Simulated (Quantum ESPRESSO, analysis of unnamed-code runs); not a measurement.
## MgO (Fm-3m):H_O (+1), modes by finite differences (Quantum ESPRESSO)

Aim: the highest vibrational modes at H_O in MgO (Fm-3m), charge +1, from forces under small displacements. Model: a cell of 54 host atoms with 1 O taken out and 1 H put in.

Method: Quantum ESPRESSO plane-wave DFT, LDA, GBRV 1.5 LDA potentials; relaxation and finite-displacement force constants of a defect supercell, in Quantum ESPRESSO 7.5.

## (1) Starting point

The cell holds 54 atoms: 27 Mg, 26 O and 1 H. Its edges and angles: a = 8.828 Å, b = 8.828 Å, c = 8.828 Å, α = 60.0°, β = 60.0°, γ = 60.0°. It derives from MgO. Nearest the centre at fractional (0.500, 0.500, 0.500): H28 at 0.01 Å, Mg47 at 2.07 Å, Mg51 at 2.07 Å, Mg33 at 2.08 Å, Mg45 at 2.08 Å, Mg29 at 2.08 Å, Mg35 at 2.08 Å, O34 at 2.91 Å. The cell carries charge +1.

The host's cell was relaxed beforehand at this level; the supercell's shortest repeat is 8.8 Å, and it is sampled at the zone centre.

## (2) Relaxation

Harmonic modes want a structure without forces; the start is slightly displaced and has no symmetry.

File pw.in:

```
&CONTROL
  calculation = 'relax'
  prefix = 'pwscf'
  outdir = './tmp'
  pseudo_dir = './pseudo'
  tprnfor = .true.
  disk_io = 'low'
  nstep = 90
  forc_conv_thr = 0.00047
  etot_conv_thr = 0.0001
/
&SYSTEM
  ibrav = 0
  nat = 54
  ntyp = 3
  ecutwfc = 45
  ecutrho = 360
  nbnd = 221
  occupations = 'smearing'
  smearing = 'fd'
  degauss = 0.00073499
  tot_charge = 1
  nosym = .true.
/
&ELECTRONS
  conv_thr = 5d-08
  electron_maxstep = 100
  mixing_beta = 0.5
/
&IONS
  ion_dynamics = 'bfgs'
/
ATOMIC_SPECIES
Mg    24.3050 mg_lda_v1.4.uspp.F.UPF
O     15.9990 o_lda_v1.2.uspp.F.UPF
H      1.0080 h_lda_v1.4.uspp.F.UPF
CELL_PARAMETERS angstrom
   0.0000000000    6.2421889378    6.2421889378
   6.2421889378    0.0000000000    6.2421889378
   6.2421889378    6.2421889378    0.0000000000
ATOMIC_POSITIONS crystal
Mg     0.0000280881   -0.0006868423    0.0006897983
O      0.1659989616    0.1649514419    0.1662417964
Mg     0.0009466212   -0.0021293950    0.3356072537
O      0.1684295146    0.1657614194    0.4994142441
Mg    -0.0012797603    0.0012094681    0.6657105093
O      0.1636663568    0.1685673244    0.8331034914
Mg    -0.0014779071    0.3303855452   -0.0016208562
O      0.1657522146    0.5015663012    0.1645354408
Mg    -0.0034368253    0.3307223770    0.3363209630
O      0.1673917740    0.4995471745    0.4991583447
Mg     0.0000887470    0.3308932018    0.6654298770
O      0.1679429031    0.4967832552    0.8346064397
Mg     0.0004004739    0.6648637991    0.0017247178
O      0.1670102335    0.8331430343    0.1665885455
Mg     0.0031960177    0.6667359060    0.3303202809
O      0.1697015172    0.8305852909    0.4990302488
Mg     0.0040900877    0.6644082915    0.6673835864
O      0.1688900390    0.8324957479    0.8312890237
Mg     0.3343007525   -0.0011272605    0.0006736164
O      0.5001148789    0.1649281692    0.1700085622
Mg     0.3326855104    0.0009536494    0.3328678267
O      0.5004946546    0.1657005526    0.4981132819
Mg     0.3320392324   -0.0018863406    0.6707127397
O      0.4993381240    0.1625407515    0.8355497203
Mg     0.3352832478    0.3344040299   -0.0021836952
O      0.4983356881    0.5007786228    0.1675446836
Mg     0.3349501939    0.3306879275    0.3353775188
H      0.5006434029    0.4990663853    0.5002038697
Mg     0.3322179741    0.3344210064    0.6651049190
O      0.5027187548    0.4988506189    0.8334167873
Mg     0.3337570490    0.6654262434    0.0011824061
O      0.4994303157    0.8353048873    0.1672233758
Mg     0.3332725003    0.6626707398    0.3342272396
O      0.5009983571    0.8301724473    0.4982699840
Mg     0.3348339856    0.6631673809    0.6705601718
O      0.5015888186    0.8329292272    0.8322381010
Mg     0.6674752036    0.0008794838   -0.0013033882
O      0.8313715638    0.1684381632    0.1661445098
Mg     0.6656695016    0.0016215593    0.3317965685
O      0.8357636936    0.1646994754    0.4999055191
Mg     0.6657067334    0.0006749135    0.6662063569
O      0.8348101934    0.1660617118    0.8291376975
Mg     0.6681434072    0.3276607174    0.0005576625
O      0.8323442038    0.5028610476    0.1656240641
Mg     0.6661636732    0.3368380353    0.3301433076
O      0.8311929443    0.5014821673    0.5019822596
Mg     0.6670070538    0.3356328537    0.6639829854
O      0.8329709666    0.4984560729    0.8335726893
Mg     0.6673940765    0.6689599984   -0.0037977874
O      0.8346950357    0.8320036500    0.1676260770
Mg     0.6664353622    0.6655517341    0.3327796120
O      0.8325125303    0.8334334235    0.4999190356
Mg     0.6693409525    0.6679670864    0.6620535275
O      0.8332786239    0.8341986391    0.8308550520
K_POINTS gamma
```

Started as:

```
$ OMP_NUM_THREADS=1 mpirun -n 4 pw.x -in pw.in > pw.out
```

What it wrote:

```text
[shortened: banners, details of potentials and solvers, and blank lines are left out]
     gamma-point specific algorithms are used
     one sub-group per band group will be used
     scalapack distributed-memory algorithm (size of sub-group:  2*  2 procs)
     bravais-lattice index     =            0
     lattice parameter (alat)  =      16.6821  a.u.
     unit-cell volume          =    3282.7463 (a.u.)^3
     number of atoms/cell      =           54
     number of atomic types    =            3
     number of electrons       =       426.00
     number of Kohn-Sham states=          221
     kinetic-energy cutoff     =      45.0000  Ry
     charge density cutoff     =     360.0000  Ry
     scf convergence threshold =      5.0E-08
     mixing beta               =       0.5000
     number of iterations used =            8  plain     mixing
     energy convergence thresh.=      1.0E-04
     force convergence thresh. =      4.7E-04
     Exchange-correlation=  SLA  PZ   NOGX NOGC
                           (   1   1   0   0   0   0   0)
     nstep                     =           90
     crystal axes: (cart. coord. in units of alat)
               a(1) = (   0.000000   0.707107   0.707107 )
               a(2) = (   0.707107   0.000000   0.707107 )
               a(3) = (   0.707107   0.707107   0.000000 )
     PseudoPot. # 1 for Mg read from file:
     mg_lda_v1.4.uspp.F.UPF
     Pseudo is Ultrasoft, Zval = 10.0
[...]
PseudoPot. # 2 for O  read from file:
     o_lda_v1.2.uspp.F.UPF
     Pseudo is Ultrasoft + core correction, Zval =  6.0
[...]
PseudoPot. # 3 for H  read from file:
     h_lda_v1.4.uspp.F.UPF
     Pseudo is Ultrasoft, Zval =  1.0
     atomic species   valence    mass     pseudopotential
     Mg               10.00    24.30500     Mg( 1.00)
     O                 6.00    15.99900     O ( 1.00)
     H                 1.00     1.00800     H ( 1.00)
     No symmetry found
     site n.     atom                  positions (alat units)
         1        Mg     tau(   1) = (   0.0000021   0.0005076  -0.0004658  )
         2        O      tau(   2) = (   0.2341890   0.2349297   0.2340173  )
         3        Mg     tau(   3) = (   0.2358045   0.2379795  -0.0008363  )
         4        O      tau(   4) = (   0.4703502   0.4722369   0.2363087  )
[...]
number of k points=     1  Fermi-Dirac smearing, width (Ry)=  0.0007
                       cart. coord. in units 2pi/alat
        k(    1) = (   0.0000000   0.0000000   0.0000000), wk =   2.0000000
     Dense  grid:   189552 G-vectors     FFT dimensions: ( 108, 108, 108)
     Smooth grid:    66966 G-vectors     FFT dimensions: (  72,  72,  72)
     Check: negative core charge=   -0.000002
     starting charge     418.8945, renormalised to     426.0000
     Self-consistent Calculation
     iteration #  1     ecut=    45.00 Ry     beta= 0.50
     total energy              =   -4221.86710438 Ry
     estimated scf accuracy    <      10.24470869 Ry
     iteration #  2     ecut=    45.00 Ry     beta= 0.50
     total energy              =   -4224.81721672 Ry
     estimated scf accuracy    <       1.93682892 Ry
     iteration #  3     ecut=    45.00 Ry     beta= 0.50
     total energy              =   -4225.03505038 Ry
     estimated scf accuracy    <       0.11084950 Ry
[...]
estimated scf accuracy    <       0.00004702 Ry
     iteration #  8     ecut=    45.00 Ry     beta= 0.50
     total energy              =   -4225.04717887 Ry
     estimated scf accuracy    <       0.00000810 Ry
     iteration #  9     ecut=    45.00 Ry     beta= 0.50
     total energy              =   -4225.04717904 Ry
     estimated scf accuracy    <       0.00000111 Ry
     iteration # 10     ecut=    45.00 Ry     beta= 0.50
     End of self-consistent calculation
          k = 0.0000 0.0000 0.0000 (  8313 PWs)   bands (ev):
   -64.2563 -64.2320 -64.2292 -64.1107 -64.1088 -64.0516 -63.5249 -63.4930
   -63.4504 -63.4371 -63.4034 -63.4007 -63.3991 -63.3864 -63.3829 -63.3780
   -63.3609 -63.3568 -63.3544 -63.3536 -63.3403 -63.3136 -63.3110 -63.3093
   -63.3079 -63.3058 -63.2940 -31.7609 -31.7344 -31.7253 -31.6976 -31.6922
[...]
the Fermi energy is    10.9117 ev
!    total energy              =   -4225.04717943 Ry
     estimated scf accuracy    <          8.5E-09 Ry
     smearing contrib. (-TS)   =       0.00000000 Ry
     internal energy E=F+TS    =   -4225.04717943 Ry
     The total energy is F=E-TS. E is the sum of the following terms:
     one-electron contribution =   -2328.94322212 Ry
     hartree contribution      =    1288.28031437 Ry
     xc contribution           =    -638.56812884 Ry
     ewald contribution        =   -2545.81614284 Ry
     convergence has been achieved in  10 iterations
     Forces acting on atoms (cartesian axes, Ry/au):
     atom    1 type  1   force =    -0.00375503    0.00071822   -0.00107419
     atom    2 type  2   force =     0.00770124    0.00099492    0.00373937
     atom    3 type  1   force =    -0.01303360   -0.01413740   -0.00071302
     atom    4 type  2   force =     0.00312341   -0.00523405   -0.00334588
[...]
Total force =     0.229782     Total SCF correction =     0.000190
     BFGS Geometry Optimization
     Energy error            =      5.3E-02 Ry
     Gradient error          =      7.7E-02 Ry/Bohr
     number of scf cycles    =   1
     number of bfgs steps    =   0
     energy             new  =   -4225.0471794314 Ry
     new trust radius        =       0.0773386589 bohr
     new conv_thr            =       0.0000000500 Ry
ATOMIC_POSITIONS (crystal)
Mg               0.0001721645       -0.0009219826        0.0006066085
O                0.1658732013        0.1653942049        0.1664519003
Mg               0.0008696116       -0.0021128314        0.3344857753
O                0.1679334435        0.1659738462        0.4994666019
[...]
Check: negative core charge=   -0.000002
     Self-consistent Calculation
[...]
k = 0.0000 0.0000 0.0000 (  8313 PWs)   bands (ev):
[...]
the Fermi energy is    10.8033 ev
!    total energy              =   -4225.10828316 Ry
[...]
convergence has been achieved in   6 iterations
     Forces acting on atoms (cartesian axes, Ry/au):
[...]
Total force =     0.002690     Total SCF correction =     0.000015
[...]
number of scf cycles    =  10
     number of bfgs steps    =   9
     energy             old  =   -4225.1082653083 Ry
     energy             new  =   -4225.1082831626 Ry
     CASE: energy            _new < energy            _old
     new trust radius        =       0.0018963509 bohr
[...]
ATOMIC_POSITIONS (crystal)
[...]
Self-consistent Calculation
     iteration #  1     ecut=    45.00 Ry     beta= 0.50
     total energy              =   -4225.10829202 Ry
     estimated scf accuracy    <       0.00000498 Ry
     iteration #  2     ecut=    45.00 Ry     beta= 0.50
     total energy              =   -4225.10829269 Ry
     estimated scf accuracy    <       0.00000042 Ry
     iteration #  3     ecut=    45.00 Ry     beta= 0.50
     total energy              =   -4225.10829277 Ry
     estimated scf accuracy    <       0.00000005 Ry
     iteration #  4     ecut=    45.00 Ry     beta= 0.50
     total energy              =   -4225.10829278 Ry
     estimated scf accuracy    <          6.0E-09 Ry
     iteration #  5     ecut=    45.00 Ry     beta= 0.50
     total energy              =   -4225.10829278 Ry
     estimated scf accuracy    <          7.1E-10 Ry
     iteration #  6     ecut=    45.00 Ry     beta= 0.50
     End of self-consistent calculation
          k = 0.0000 0.0000 0.0000 (  8313 PWs)   bands (ev):
   -63.7370 -63.7351 -63.7349 -63.7343 -63.7330 -63.7326 -63.5240 -63.5203
   -63.5202 -63.5201 -63.5199 -63.5198 -63.5196 -63.5180 -63.5178 -63.5164
   -63.5161 -63.5158 -63.4479 -63.4474 -63.4443 -63.4440 -63.4438 -63.4437
   -63.4434 -63.4432 -63.3610 -31.2450 -31.2322 -31.2320 -31.2317 -31.2239
[...]
the Fermi energy is    10.8008 ev
!    total energy              =   -4225.10829278 Ry
     estimated scf accuracy    <          4.2E-11 Ry
     smearing contrib. (-TS)   =       0.00000000 Ry
     internal energy E=F+TS    =   -4225.10829278 Ry
     The total energy is F=E-TS. E is the sum of the following terms:
     one-electron contribution =   -2342.03775719 Ry
     hartree contribution      =    1294.69654031 Ry
     xc contribution           =    -638.65968209 Ry
     ewald contribution        =   -2539.10739381 Ry
     convergence has been achieved in   6 iterations
     Forces acting on atoms (cartesian axes, Ry/au):
     atom    1 type  1   force =    -0.00003477    0.00003693    0.00007373
     atom    2 type  2   force =    -0.00002157    0.00003963    0.00010547
     atom    3 type  1   force =     0.00013234    0.00031143   -0.00013493
     atom    4 type  2   force =    -0.00008969   -0.00006372    0.00029387
[...]
Total force =     0.001904     Total SCF correction =     0.000013
     Energy error            =      9.6E-06 Ry
     Gradient error          =      3.6E-04 Ry/Bohr
     bfgs converged in  11 scf cycles and  10 bfgs steps
     (criteria: energy <  1.0E-04 Ry, force <  4.7E-04 Ry/Bohr)
     End of BFGS Geometry Optimization
     Final energy             =   -4225.1082927789 Ry
Begin final coordinates
ATOMIC_POSITIONS (crystal)
Mg               0.0002598510       -0.0006182125       -0.0002967386
O                0.1667363429        0.1658457157        0.1662568217
Mg               0.0002824990       -0.0005251535        0.3325190371
O                0.1667218094        0.1657815646        0.5003170632
[...]
End final coordinates
   JOB DONE.
```

It took 3.4 min on 4 MPI ranks of Arm Neoverse V1, shared host; peak memory 1.4 GiB; 14 min of CPU time.

The steps of the relaxation:

| step | energy less that of the first step (eV) |
| --- | --- |
| 0 | 0.0000 |
| 1 | -0.5425 |
| 2 | -0.7821 |
| 3 | -0.8121 |
| 4 | -0.8258 |
| 5 | -0.8284 |
| 6 | -0.8299 |
| 7 | -0.8307 |
| 8 | -0.8311 |
| 9 | -0.8314 |
| 10 | -0.8315 |

The atoms that moved most (Å):

| atom | dx | dy | dz | length |
| --- | --- | --- | --- | --- |
| Mg47 | -0.004 | 0.107 | -0.018 | 0.108 |
| Mg45 | -0.100 | 0.022 | -0.021 | 0.105 |
| Mg33 | 0.014 | -0.097 | 0.024 | 0.101 |
| Mg51 | 0.005 | 0.005 | 0.100 | 0.100 |
| Mg29 | -0.003 | 0.017 | -0.095 | 0.097 |
| Mg35 | 0.084 | -0.032 | 0.010 | 0.090 |
| O24 | 0.006 | -0.028 | 0.046 | 0.054 |
| O40 | 0.025 | -0.034 | -0.005 | 0.042 |

From the first step to the last the energy fell by 0.831 eV, and the largest move was 0.11 Å (Mg47).

## (3) Displaced atoms

Forces at +u and −u give one row of force constants by a central difference; the threshold is tighter, since small differences of forces are read.

7 atoms, the light atom and those nearest to it (H28, Mg29, Mg33, Mg35, Mg45, Mg47 and Mg51) are moved by ±0.015 Å along x, y and z, one at a time: 42 runs. The first:

File pw.in:

```
&CONTROL
  calculation = 'scf'
  prefix = 'pwscf'
  outdir = './tmp'
  pseudo_dir = './pseudo'
  tprnfor = .true.
  disk_io = 'low'
/
&SYSTEM
  ibrav = 0
  nat = 54
  ntyp = 3
  ecutwfc = 45
  ecutrho = 360
  nbnd = 221
  occupations = 'smearing'
  smearing = 'fd'
  degauss = 0.00073499
  tot_charge = 1
  nosym = .true.
/
&ELECTRONS
  conv_thr = 1d-09
  electron_maxstep = 100
  mixing_beta = 0.5
  startingpot = 'file'
  startingwfc = 'file'
/
ATOMIC_SPECIES
Mg    24.3050 mg_lda_v1.4.uspp.F.UPF
O     15.9990 o_lda_v1.2.uspp.F.UPF
H      1.0080 h_lda_v1.4.uspp.F.UPF
CELL_PARAMETERS angstrom
   0.0000000000    6.2421889378    6.2421889378
   6.2421889378    0.0000000000    6.2421889378
   6.2421889378    6.2421889378    0.0000000000
ATOMIC_POSITIONS crystal
Mg     0.0002598510   -0.0006182125   -0.0002967386
O      0.1667363429    0.1658457157    0.1662568217
[... 25 atom lines left out ...]
H      0.4991967674    0.5004606904    0.5010156982
Mg     0.3261453964    0.3252431224    0.6738784131
[... 3 atom lines left out ...]
Mg     0.3262815554    0.6734478247    0.3256850742
[... 1 atom line left out ...]
Mg     0.3263394273    0.6732738937    0.6738734302
[... 11 atom lines left out ...]
Mg     0.6743921886    0.3253186205    0.6736898097
[... 3 atom lines left out ...]
Mg     0.6744586904    0.6735135635    0.3255509452
[... 2 atom lines left out ...]
O      0.8338554909    0.8329527310    0.8331286830
K_POINTS gamma
```

What it wrote:

```text
[shortened: banners, details of potentials and solvers, and blank lines are left out]
[banner, memory and clock lines left out]
     gamma-point specific algorithms are used
     one sub-group per band group will be used
     bravais-lattice index     =            0
     lattice parameter (alat)  =      16.6821  a.u.
     unit-cell volume          =    3282.7463 (a.u.)^3
     number of atoms/cell      =           54
     number of atomic types    =            3
     number of electrons       =       426.00
     number of Kohn-Sham states=          221
     kinetic-energy cutoff     =      45.0000  Ry
     charge density cutoff     =     360.0000  Ry
     scf convergence threshold =      1.0E-09
     mixing beta               =       0.5000
     number of iterations used =            8  plain     mixing
     Exchange-correlation=  SLA  PZ   NOGX NOGC
                           (   1   1   0   0   0   0   0)
     crystal axes: (cart. coord. in units of alat)
[...]
Check: negative core charge=   -0.000002
     The initial density is read from file :
     ./tmp/pwscf.save/charge-density
     Self-consistent Calculation
     iteration #  1     ecut=    45.00 Ry     beta= 0.50
     total energy              =   -4225.10820586 Ry
     estimated scf accuracy    <       0.00049291 Ry
     iteration #  2     ecut=    45.00 Ry     beta= 0.50
[...]
total energy              =   -4225.10826364 Ry
     estimated scf accuracy    <          4.7E-09 Ry
     iteration #  7     ecut=    45.00 Ry     beta= 0.50
[...]
k = 0.0000 0.0000 0.0000 (  8313 PWs)   bands (ev):
   -63.7432 -63.7361 -63.7349 -63.7337 -63.7326 -63.7263 -63.5241 -63.5204
[...]
the Fermi energy is    10.8004 ev
!    total energy              =   -4225.10826364 Ry
     estimated scf accuracy    <          5.6E-10 Ry
[...]
convergence has been achieved in   7 iterations
     Forces acting on atoms (cartesian axes, Ry/au):
     atom    1 type  1   force =    -0.00007776    0.00003726    0.00007351
[...]
Total force =     0.002998     Total SCF correction =     0.000059
```

Run time: 20 s. Hardware: 4 MPI ranks; peak memory 1.2 GiB.

Force on H28 when it is itself moved (eV/Å):

| move | Fx | Fy | Fz |
| --- | --- | --- | --- |
| −x | 0.0537 | -0.0045 | 0.0012 |
| +x | -0.0530 | -0.0045 | 0.0012 |
| −y | 0.0003 | 0.0488 | 0.0012 |
| +y | 0.0003 | -0.0579 | 0.0012 |
| −z | 0.0003 | -0.0045 | 0.0543 |
| +z | 0.0003 | -0.0045 | -0.0520 |

The 42 runs took 17 min together.

## (4) The modes

The force constants among the moved atoms are symmetrised, corrected on the diagonal by the sum over all atoms, weighted by the masses and diagonalised.

Frequencies (cm⁻¹): 326, 327, 327, 342, 342, 349, 349, 349, 358, 359, 359, 386, 386, 387, 418, 418, 418, 457, 979, 981, 981.

The highest, neighbours within 1.3 cm⁻¹ together:

| mode (cm⁻¹) | modes | mostly on | share |
| --- | --- | --- | --- |
| 981 | 2 | H28 | 1.00 |
| 979 | 1 | H28 | 1.00 |
| 457 | 1 | 6 Mg atoms | 1.00 |
| 418 | 3 | 6 Mg atoms | 1.00 |
| 386 | 3 | 6 Mg atoms | 1.00 |

With one mass changed (modes that lie mostly on that atom and can be followed):

| atom | new mass (u) | mode (cm⁻¹) | with the new mass (cm⁻¹) | old over new |
| --- | --- | --- | --- | --- |
| H28 | 2.014 | 981 | 696 | 1.410 |
| H28 | 2.014 | 981 | 696 | 1.410 |
| H28 | 2.014 | 979 | 694 | 1.410 |

## (5) Results

* atoms displaced: 7
* highest modes: 981 (2 modes), 979, 457, 418 (3 modes) cm⁻¹
* highest mode lies on: H28, share 1.00

**Reading.** The highest mode lies at 981 cm⁻¹, with a share of 1.00 on H28. In the relaxed cell the nearest neighbours of H28 are Mg47 at 2.17 Å, Mg35 at 2.17 Å and Mg45 at 2.17 Å. A mass of 2.01 u on H28 moves the 981 cm⁻¹ mode to 696 cm⁻¹, a ratio of 1.410 against 1.414 for the atom alone on a fixed wall. The host's spectrum isn't part of this session; modes inside it are discrete here only because the other atoms are held. The runs told in this session's steps took 20 min of wall time together, on 4 MPI ranks. Limits: harmonic modes at zero temperature, one cell at the zone centre, and LDA's own bond lengths, which move frequencies by a few per cent; hydrogen in a bridge or a short hydrogen bond is strongly anharmonic, and modes on the outer displaced atoms depend on the cut.

[Logs are printed without paths, hosts, clocks, repeated set-up lines and the standing remarks that a program may print on its own settings, such as how far it seeks lower states.]

[Hosts, paths, dates, database ids (printed as entryN), source tags and the programs' standing remarks are cut or masked in the printed files.]
